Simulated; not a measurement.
# VI3: parallel and opposed starts, part 2 of 3

A self-consistent run ends on one state, which hangs on the start. Several orders of VI3 are therefore started and their energies compared.

Plane-wave spin-polarised DFT; first run at PBEsol with U = 3.2 eV on V d; each input names its own settings.

So far, largest site moment (μB): step 2 (run 1 (ferro ++)) 2.19.

### Step 3. Run 2 (antiferro q=(0,1/2,0) +−+−)

Level of this step: PBEsol with U = 3.2 eV on V d; plane-wave spin-polarised DFT, collinear, default PAW files, self-consistent single point.

Wavevectors q are in fractions of the reciprocal vectors of the first cell as typed.

Opposed moments come next; the k mesh has the same density, so that energies compare.

To compare like with like, the orbital state of the lowest run so far is carried over.

This order needs a doubled cell of 16 atoms.

input.yaml

```yaml
crystal:
  lattice:
    - [10.4262464938, 0.0, 0.0]
    - [0.0, 7.380129, 0.0]
    - [-5.1581957179, 0.0, 9.4860260978]
  atoms:
    - { symbol: V, position: [0.6658519, 0.25, 0.33631869], spin: 2.0 }
    - { symbol: V, position: [0.6658519, 0.75, 0.33631869], spin: -2.0 }
    - { symbol: V, position: [0.33332237, 0.0, 0.663478], spin: 2.0 }
    - { symbol: V, position: [0.33332237, 0.5, 0.663478], spin: -2.0 }
    - { symbol: I, position: [0.78035947, 0.0, 0.21810028] }
    - { symbol: I, position: [0.78035947, 0.5, 0.21810028] }
    - { symbol: I, position: [0.43605355, 0.0, 0.21460341] }
    - { symbol: I, position: [0.43605355, 0.5, 0.21460341] }
    - { symbol: I, position: [0.77860816, 0.0, 0.55766804] }
    - { symbol: I, position: [0.77860816, 0.5, 0.55766804] }
    - { symbol: I, position: [0.2207009, 0.25, 0.78312095] }
    - { symbol: I, position: [0.2207009, 0.75, 0.78312095] }
    - { symbol: I, position: [0.56374453, 0.25, 0.78465183] }
    - { symbol: I, position: [0.56374453, 0.75, 0.78465183] }
    - { symbol: I, position: [0.22135912, 0.25, 0.44205781] }
    - { symbol: I, position: [0.22135912, 0.75, 0.44205781] }
magnetization:
  spin_polarized: true
kpoints:
  mp_grid: { grid: [4, 3, 4] }
hamiltonian:
  xc: pbesol
  hubbard:
    occupation_matrices:
      a0_more:
        matrix:
          - [0.974, 0.1203, 0.0, 0.0108, 0.0]
          - [0.1203, 0.2224, 0.0, -0.0693, 0.0]
          - [0.0, 0.0, 0.4044, 0.0, 0.0023]
          - [0.0108, -0.0693, 0.0, 0.9862, 0.0]
          - [0.0, 0.0, 0.0023, 0.0, 0.4192]
      a0_less:
        matrix:
          - [0.0592, -0.0038, 0.0, -0.011, 0.0]
          - [-0.0038, 0.0875, 0.0, 0.0018, 0.0]
          - [0.0, 0.0, 0.196, 0.0, -0.0014]
          - [-0.011, 0.0018, 0.0, 0.0434, 0.0]
          - [0.0, 0.0, -0.0014, 0.0, 0.1897]
      a1_more:
        matrix:
          - [0.987, 0.0676, 0.0, 0.0032, 0.0]
          - [0.0676, 0.2051, 0.0, -0.0375, 0.0]
          - [0.0, 0.0, 0.4039, 0.0, 0.001]
          - [0.0032, -0.0375, 0.0, 0.9907, 0.0]
          - [0.0, 0.0, 0.001, 0.0, 0.4198]
      a1_less:
        matrix:
          - [0.0588, -0.0022, 0.0, -0.0107, 0.0]
          - [-0.0022, 0.088, 0.0, 0.0009, 0.0]
          - [0.0, 0.0, 0.1959, 0.0, -0.0007]
          - [-0.0107, 0.0009, 0.0, 0.0431, 0.0]
          - [0.0, 0.0, -0.0007, 0.0, 0.1894]
    sites:
      - { site: 0, l: d, u_eff: 3.2, starting_ns: [{ spin: up, occupation_matrix: a0_more }, { spin: down, occupation_matrix: a0_less }] }
      - { site: 1, l: d, u_eff: 3.2, starting_ns: [{ spin: up, occupation_matrix: a0_less }, { spin: down, occupation_matrix: a0_more }] }
      - { site: 2, l: d, u_eff: 3.2, starting_ns: [{ spin: up, occupation_matrix: a1_more }, { spin: down, occupation_matrix: a1_less }] }
      - { site: 3, l: d, u_eff: 3.2, starting_ns: [{ spin: up, occupation_matrix: a1_less }, { spin: down, occupation_matrix: a1_more }] }
    projectors: ortho-atomic
scf:
  occupations: { method: fermi_dirac, width: 0.1 }
  lower_state_search: "off"
checkpoint:
  write: ground.run
  compress: false
  write_wavefunctions: false
  write_every: 100000
```

Launch:

```
$ dft run input.yaml --threads 8 --pin off --max-ram 15360MiB --backend cpu --events-out ev --progress --plain --runs-dir out
```

Numbers of over 12 decimals in the logs are rounded to 6 here.

What it wrote:

```text
[...]
Crystal: 16 atoms, lattice volume = 729.922 Å³
Basis set: ecut = 420 eV, 14231 PW (Γ)
Bands: 159, of which v1, the nominal top of the filled ones, is band 128 counted from 1 (127 counted from 0)
Symmetry: 1 space group operations
[...]
k-points: 26 of 48 (time reversal used)
[...]
Starting moments: Σ|m| = 8 μB on 4 of 16 sites
Starting magnetic order: antiferromagnet; a translation exchanges its spin sublattices: spin-degenerate at every k-point
[...]
SCF iter   1: F=—  HF=-100747.385472 eV  |F-HF|=—  |Δ(HF+E_count)|=         —  Δρ=7.98e-2 (↑7.98e-2 ↓7.98e-2)  dr2=3.91e2  dr2_m=1.90e0  M=0.000 μB ∫|m|=11.607 μB  β_m=1.00  ethr=3.10e-3  ⟨swp⟩=7.5  Hψ=17123  notcnv=0  defer=150
[...]
SCF iter  17: F=-100725.411586 eV  HF=-100725.411586 eV  |F-HF|=1.83e-8  |Δ(HF+E_count)|=   5.61e-8  Δρ=1.15e-6 (↑1.15e-6 ↓1.15e-6)  dr2=1.00e-8  dr2_m=4.53e-9  M=0.000 μB ∫|m|=11.134 μB  ethr=3.91e-11  ⟨swp⟩=3.0  Hψ=9100  notcnv=0
SCF 1 converged in 17 iterations: F = -100725.411586 eV  dr2 = 1.00e-8
[...]
SCF converged after 17 iterations
Magnetization: 0.0000 μB (128.0000 up, 128.0000 down)
Absolute magnetization: 11.1289 μB (∫|ρ↑−ρ↓|, with the PAW one-centre terms)
[...]
Per-site moments (μB) at R_I (Å): [(2.156998, 1.153093), (-2.156998, 1.153093), (2.157949, 1.153264), (-2.157949, 1.153264), (0.00128386, 1.160510), (-0.00128386, 1.160510), (0.00153685, 1.156724), (-0.00153685, 1.156724), (0.0015933, 1.153093), (-0.0015933, 1.153093), (0.00117702, 1.159499), (-0.00117702, 1.159499), (0.00164072, 1.158277), (-0.00164072, 1.158277), (0.00159035, 1.153264), (-0.00159035, 1.153264)]
Free energy (F): -100725.411586 eV
[...]
Internal energy: -100725.404315 eV  (E = F + TS)
E sigma→0 (E₀):  -100725.407950 eV
Entropy (-TS):   -0.007270 eV (-0.454 meV/atom)
Fermi energy:    3.816857 eV
[...]
--- Specified on-site occupations, and those of the state reported ---
  electrons in the specified blocks: 14.3274 specified, 14.3409 found
  site 0 (l=d) ↓: largest change of an orbital's occupation 0.0046; electrons 0.5758 specified, 0.5897 found; spectral distance 0.0074
  site 1 (l=d) ↑: largest change of an orbital's occupation 0.0046; electrons 0.5758 specified, 0.5897 found; spectral distance 0.0074
[...]
Occupation matrices written to <dir>
```

It took 65 s on 8 threads of Intel Xeon at 2.70GHz, shared host; peak memory 6.7 GiB; 8.3 min of CPU time.

Site moment by atom:

```
atom  site moment (μB)
  V1              2.16
  V2             -2.16
  V3              2.16
  V4             -2.16
  I5              0.00
  I6              0.00
  I7              0.00
  I8              0.00
  I9              0.00
 I10              0.00
 I11              0.00
 I12              0.00
 I13              0.00
 I14              0.00
 I15              0.00
 I16              0.00
```

The run ends antiferromagnetic, with moments up to 2.16 μB, 2.35 meV an atom below the first run in free energy.

### Step 4. Run 3 (antiferro +−)

A self-consistent run from these starting moments shows which magnetic state they lead to.

To compare like with like, the orbital state of the lowest run so far is carried over.

input.yaml

```yaml
crystal:
  lattice:
    - [10.4262464938, 0.0, 0.0]
    - [0.0, 3.6900645, 0.0]
    - [-5.1581957179, 0.0, 9.4860260978]
  atoms:
    - { symbol: V, position: [0.6658519, 0.5, 0.33631869], spin: 2.0 }
    - { symbol: V, position: [0.33332237, 0.0, 0.663478], spin: -2.0 }
    - { symbol: I, position: [0.78035947, 0.0, 0.21810028] }
    - { symbol: I, position: [0.43605355, 0.0, 0.21460341] }
    - { symbol: I, position: [0.77860816, 0.0, 0.55766804] }
    - { symbol: I, position: [0.2207009, 0.5, 0.78312095] }
    - { symbol: I, position: [0.56374453, 0.5, 0.78465183] }
    - { symbol: I, position: [0.22135912, 0.5, 0.44205781] }
magnetization:
  spin_polarized: true
kpoints:
  mp_grid: { grid: [4, 6, 4] }
hamiltonian:
  xc: pbesol
  hubbard:
    occupation_matrices:
      a0_more:
        matrix:
          - [0.9735, 0.12, -0.0001, 0.0089, 0.0]
          - [0.12, 0.2205, -0.0001, -0.0702, -0.0002]
          - [-0.0001, -0.0001, 0.402, 0.0, 0.0024]
          - [0.0089, -0.0702, 0.0, 0.9832, 0.0]
          - [0.0, -0.0002, 0.0024, 0.0, 0.4166]
      a0_less:
        matrix:
          - [0.062, -0.0034, 0.0, -0.0121, 0.0]
          - [-0.0034, 0.088, 0.0, 0.0014, 0.0001]
          - [0.0, 0.0, 0.2005, 0.0, -0.0014]
          - [-0.0121, 0.0014, 0.0, 0.045, 0.0]
          - [0.0, 0.0001, -0.0014, 0.0, 0.1943]
      a1_more:
        matrix:
          - [0.9863, 0.0677, -0.0001, 0.0013, 0.0]
          - [0.0677, 0.2033, 0.0, -0.0383, -0.0002]
          - [-0.0001, 0.0, 0.4015, 0.0, 0.0011]
          - [0.0013, -0.0383, 0.0, 0.9877, 0.0]
          - [0.0, -0.0002, 0.0011, 0.0, 0.4171]
      a1_less:
        matrix:
          - [0.0616, -0.0019, 0.0, -0.0119, 0.0]
          - [-0.0019, 0.0883, 0.0, 0.0007, 0.0001]
          - [0.0, 0.0, 0.2004, 0.0, -0.0007]
          - [-0.0119, 0.0007, 0.0, 0.0448, 0.0]
          - [0.0, 0.0001, -0.0007, 0.0, 0.194]
    sites:
      - { site: 0, l: d, u_eff: 3.2, starting_ns: [{ spin: up, occupation_matrix: a0_more }, { spin: down, occupation_matrix: a0_less }] }
      - { site: 1, l: d, u_eff: 3.2, starting_ns: [{ spin: up, occupation_matrix: a1_less }, { spin: down, occupation_matrix: a1_more }] }
    projectors: ortho-atomic
scf:
  occupations: { method: fermi_dirac, width: 0.1 }
  lower_state_search: "off"
checkpoint:
  write: ground.run
  compress: false
  write_wavefunctions: false
  write_every: 100000
```

What it wrote:

```text
[...]
Free energy (F): -50362.687026 eV
[...]
Internal energy: -50362.681253 eV  (E = F + TS)
E sigma→0 (E₀):  -50362.684140 eV
Entropy (-TS):   -0.005772 eV (-0.722 meV/atom)
Fermi energy:    3.786809 eV
[...]
--- Specified on-site occupations, and those of the state reported ---
  electrons in the specified blocks: 7.1706 specified, 7.1631 found
[...]
Occupation matrices written to <dir>
[key lines of the parts left out:]
SCF converged after 17 iterations
Magnetization: -0.0001 μB (64.0000 up, 64.0000 down)
```

Elapsed: 61 s, on 8 threads; peak memory 3 GiB.

Site moment by atom:

```
atom  site moment (μB)
  V1              2.18
  V2             -2.19
  I3             -0.11
  I4             -0.10
  I5             -0.09
  I6              0.11
  I7              0.10
  I8              0.09
```

The run ends antiferromagnetic, with moments up to 2.19 μB.

### Step 5. Run 4 (antiferro q=(1/2,0,0) +−+−)

To compare like with like, the orbital state of the lowest run so far is carried over.

This order needs a doubled cell of 16 atoms.

input.yaml

```yaml
crystal:
  lattice:
    - [20.8524929876, 0.0, 0.0]
    - [0.0, 3.6900645, 0.0]
    - [-5.1581957179, 0.0, 9.4860260978]
  atoms:
    - { symbol: V, position: [0.33292595, 0.5, 0.33631869], spin: 2.0 }
    - { symbol: V, position: [0.83292595, 0.5, 0.33631869], spin: -2.0 }
    - { symbol: V, position: [0.166661185, 0.0, 0.663478], spin: 2.0 }
    - { symbol: V, position: [0.666661185, 0.0, 0.663478], spin: -2.0 }
    - { symbol: I, position: [0.390179735, 0.0, 0.21810028] }
    - { symbol: I, position: [0.890179735, 0.0, 0.21810028] }
    - { symbol: I, position: [0.218026775, 0.0, 0.21460341] }
    - { symbol: I, position: [0.718026775, 0.0, 0.21460341] }
    - { symbol: I, position: [0.38930408, 0.0, 0.55766804] }
    - { symbol: I, position: [0.88930408, 0.0, 0.55766804] }
    - { symbol: I, position: [0.11035045, 0.5, 0.78312095] }
    - { symbol: I, position: [0.61035045, 0.5, 0.78312095] }
    - { symbol: I, position: [0.281872265, 0.5, 0.78465183] }
    - { symbol: I, position: [0.781872265, 0.5, 0.78465183] }
    - { symbol: I, position: [0.11067956, 0.5, 0.44205781] }
    - { symbol: I, position: [0.61067956, 0.5, 0.44205781] }
magnetization:
  spin_polarized: true
kpoints:
  mp_grid: { grid: [2, 6, 4] }
hamiltonian:
  xc: pbesol
  hubbard:
    occupation_matrices:
      a0_more:
        matrix:
          - [0.9735, 0.12, -0.0001, 0.0089, 0.0]
          - [0.12, 0.2205, -0.0001, -0.0702, -0.0002]
          - [-0.0001, -0.0001, 0.402, 0.0, 0.0024]
          - [0.0089, -0.0702, 0.0, 0.9832, 0.0]
          - [0.0, -0.0002, 0.0024, 0.0, 0.4166]
      a0_less:
        matrix:
          - [0.062, -0.0034, 0.0, -0.0121, 0.0]
          - [-0.0034, 0.088, 0.0, 0.0014, 0.0001]
          - [0.0, 0.0, 0.2005, 0.0, -0.0014]
          - [-0.0121, 0.0014, 0.0, 0.045, 0.0]
          - [0.0, 0.0001, -0.0014, 0.0, 0.1943]
      a1_more:
        matrix:
          - [0.9863, 0.0677, -0.0001, 0.0013, 0.0]
          - [0.0677, 0.2033, 0.0, -0.0383, -0.0002]
          - [-0.0001, 0.0, 0.4015, 0.0, 0.0011]
          - [0.0013, -0.0383, 0.0, 0.9877, 0.0]
          - [0.0, -0.0002, 0.0011, 0.0, 0.4171]
      a1_less:
        matrix:
          - [0.0616, -0.0019, 0.0, -0.0119, 0.0]
          - [-0.0019, 0.0883, 0.0, 0.0007, 0.0001]
          - [0.0, 0.0, 0.2004, 0.0, -0.0007]
          - [-0.0119, 0.0007, 0.0, 0.0448, 0.0]
          - [0.0, 0.0001, -0.0007, 0.0, 0.194]
    sites:
      - { site: 0, l: d, u_eff: 3.2, starting_ns: [{ spin: up, occupation_matrix: a0_more }, { spin: down, occupation_matrix: a0_less }] }
      - { site: 1, l: d, u_eff: 3.2, starting_ns: [{ spin: up, occupation_matrix: a0_less }, { spin: down, occupation_matrix: a0_more }] }
      - { site: 2, l: d, u_eff: 3.2, starting_ns: [{ spin: up, occupation_matrix: a1_more }, { spin: down, occupation_matrix: a1_less }] }
      - { site: 3, l: d, u_eff: 3.2, starting_ns: [{ spin: up, occupation_matrix: a1_less }, { spin: down, occupation_matrix: a1_more }] }
    projectors: ortho-atomic
scf:
  occupations: { method: fermi_dirac, width: 0.1 }
  lower_state_search: "off"
checkpoint:
  write: ground.run
  compress: false
  write_wavefunctions: false
  write_every: 100000
```

What it wrote:

```text
[...]
Crystal: 16 atoms, lattice volume = 729.922 Å³
Basis set: ecut = 420 eV, 14237 PW (Γ)
Bands: 159, of which v1, the nominal top of the filled ones, is band 128 counted from 1 (127 counted from 0)
Symmetry: 1 space group operations
k-points: 28 of 48 (time reversal used)
[...]
Starting moments: Σ|m| = 8 μB on 4 of 16 sites
[...]
Free energy (F): -100725.372821 eV
[...]
Internal energy: -100725.359365 eV  (E = F + TS)
E sigma→0 (E₀):  -100725.366093 eV
Entropy (-TS):   -0.013456 eV (-0.841 meV/atom)
Fermi energy:    3.804824 eV
[...]
--- Specified on-site occupations, and those of the state reported ---
  electrons in the specified blocks: 14.3412 specified, 14.3264 found
[...]
Occupation matrices written to <dir>
[key lines of the parts left out:]
SCF converged after 21 iterations
Magnetization: 0.0000 μB (128.0000 up, 128.0000 down)
```

It took 1.7 min on 8 threads; peak memory 7 GiB; 12 min of CPU time.

The run ends antiferromagnetic, with moments up to 2.19 μB, 0.0726 meV an atom above the first run in free energy.

### Step 6. Order 5, typed as antiferro q=(1/2,0,0) +−−+

The shells start from the occupation matrices of the lowest run so far, in the hope that the orders share one orbital state.

The cell is doubled to 16 atoms to hold this order.

input.yaml, as its differences from that of step 5:

```diff
@@ -8,4 +8,4 @@
     - { symbol: V, position: [0.83292595, 0.5, 0.33631869], spin: -2.0 }
-    - { symbol: V, position: [0.166661185, 0.0, 0.663478], spin: 2.0 }
-    - { symbol: V, position: [0.666661185, 0.0, 0.663478], spin: -2.0 }
+    - { symbol: V, position: [0.166661185, 0.0, 0.663478], spin: -2.0 }
+    - { symbol: V, position: [0.666661185, 0.0, 0.663478], spin: 2.0 }
     - { symbol: I, position: [0.390179735, 0.0, 0.21810028] }
@@ -61,4 +61,4 @@
       - { site: 1, l: d, u_eff: 3.2, starting_ns: [{ spin: up, occupation_matrix: a0_less }, { spin: down, occupation_matrix: a0_more }] }
-      - { site: 2, l: d, u_eff: 3.2, starting_ns: [{ spin: up, occupation_matrix: a1_more }, { spin: down, occupation_matrix: a1_less }] }
-      - { site: 3, l: d, u_eff: 3.2, starting_ns: [{ spin: up, occupation_matrix: a1_less }, { spin: down, occupation_matrix: a1_more }] }
+      - { site: 2, l: d, u_eff: 3.2, starting_ns: [{ spin: up, occupation_matrix: a1_less }, { spin: down, occupation_matrix: a1_more }] }
+      - { site: 3, l: d, u_eff: 3.2, starting_ns: [{ spin: up, occupation_matrix: a1_more }, { spin: down, occupation_matrix: a1_less }] }
     projectors: ortho-atomic
```

What it wrote:

```text
[...]
Crystal: 16 atoms, lattice volume = 729.922 Å³
Basis set: ecut = 420 eV, 14237 PW (Γ)
Bands: 159, of which v1, the nominal top of the filled ones, is band 128 counted from 1 (127 counted from 0)
Symmetry: 1 space group operations
k-points: 28 of 48 (time reversal used)
[...]
Starting moments: Σ|m| = 8 μB on 4 of 16 sites
[...]
Free energy (F): -100725.375184 eV
[...]
Internal energy: -100725.363406 eV  (E = F + TS)
E sigma→0 (E₀):  -100725.369295 eV
Entropy (-TS):   -0.011778 eV (-0.736 meV/atom)
Fermi energy:    3.786938 eV
[...]
--- Specified on-site occupations, and those of the state reported ---
  electrons in the specified blocks: 14.3412 specified, 14.3271 found
[...]
Occupation matrices written to <dir>
[key lines of the parts left out:]
SCF converged after 20 iterations
Magnetization: 0.0000 μB (128.0000 up, 128.0000 down)
```

Wall time 91 s (8 threads); peak memory 6.9 GiB; 11 min of CPU time.

The run ends antiferromagnetic, with moments up to 2.19 μB, 0.0751 meV an atom below the first run in free energy.

(Continued in part 3 of 3.)

[Logs and program files are shortened in this print: banners, set-up blocks, solver, clock and traceback lines can be left out without a mark of their own.]

[Logs are printed without paths, hosts, clocks, repeated set-up lines and the standing remarks that a program may print on its own settings, such as how far it seeks lower states.]

[Hosts, paths, dates, database ids (printed as entryN), source tags and the programs' standing remarks are cut or masked in the printed files.]

[Where a cell is said to come from a database of computed structures, the database is the Materials Project.]
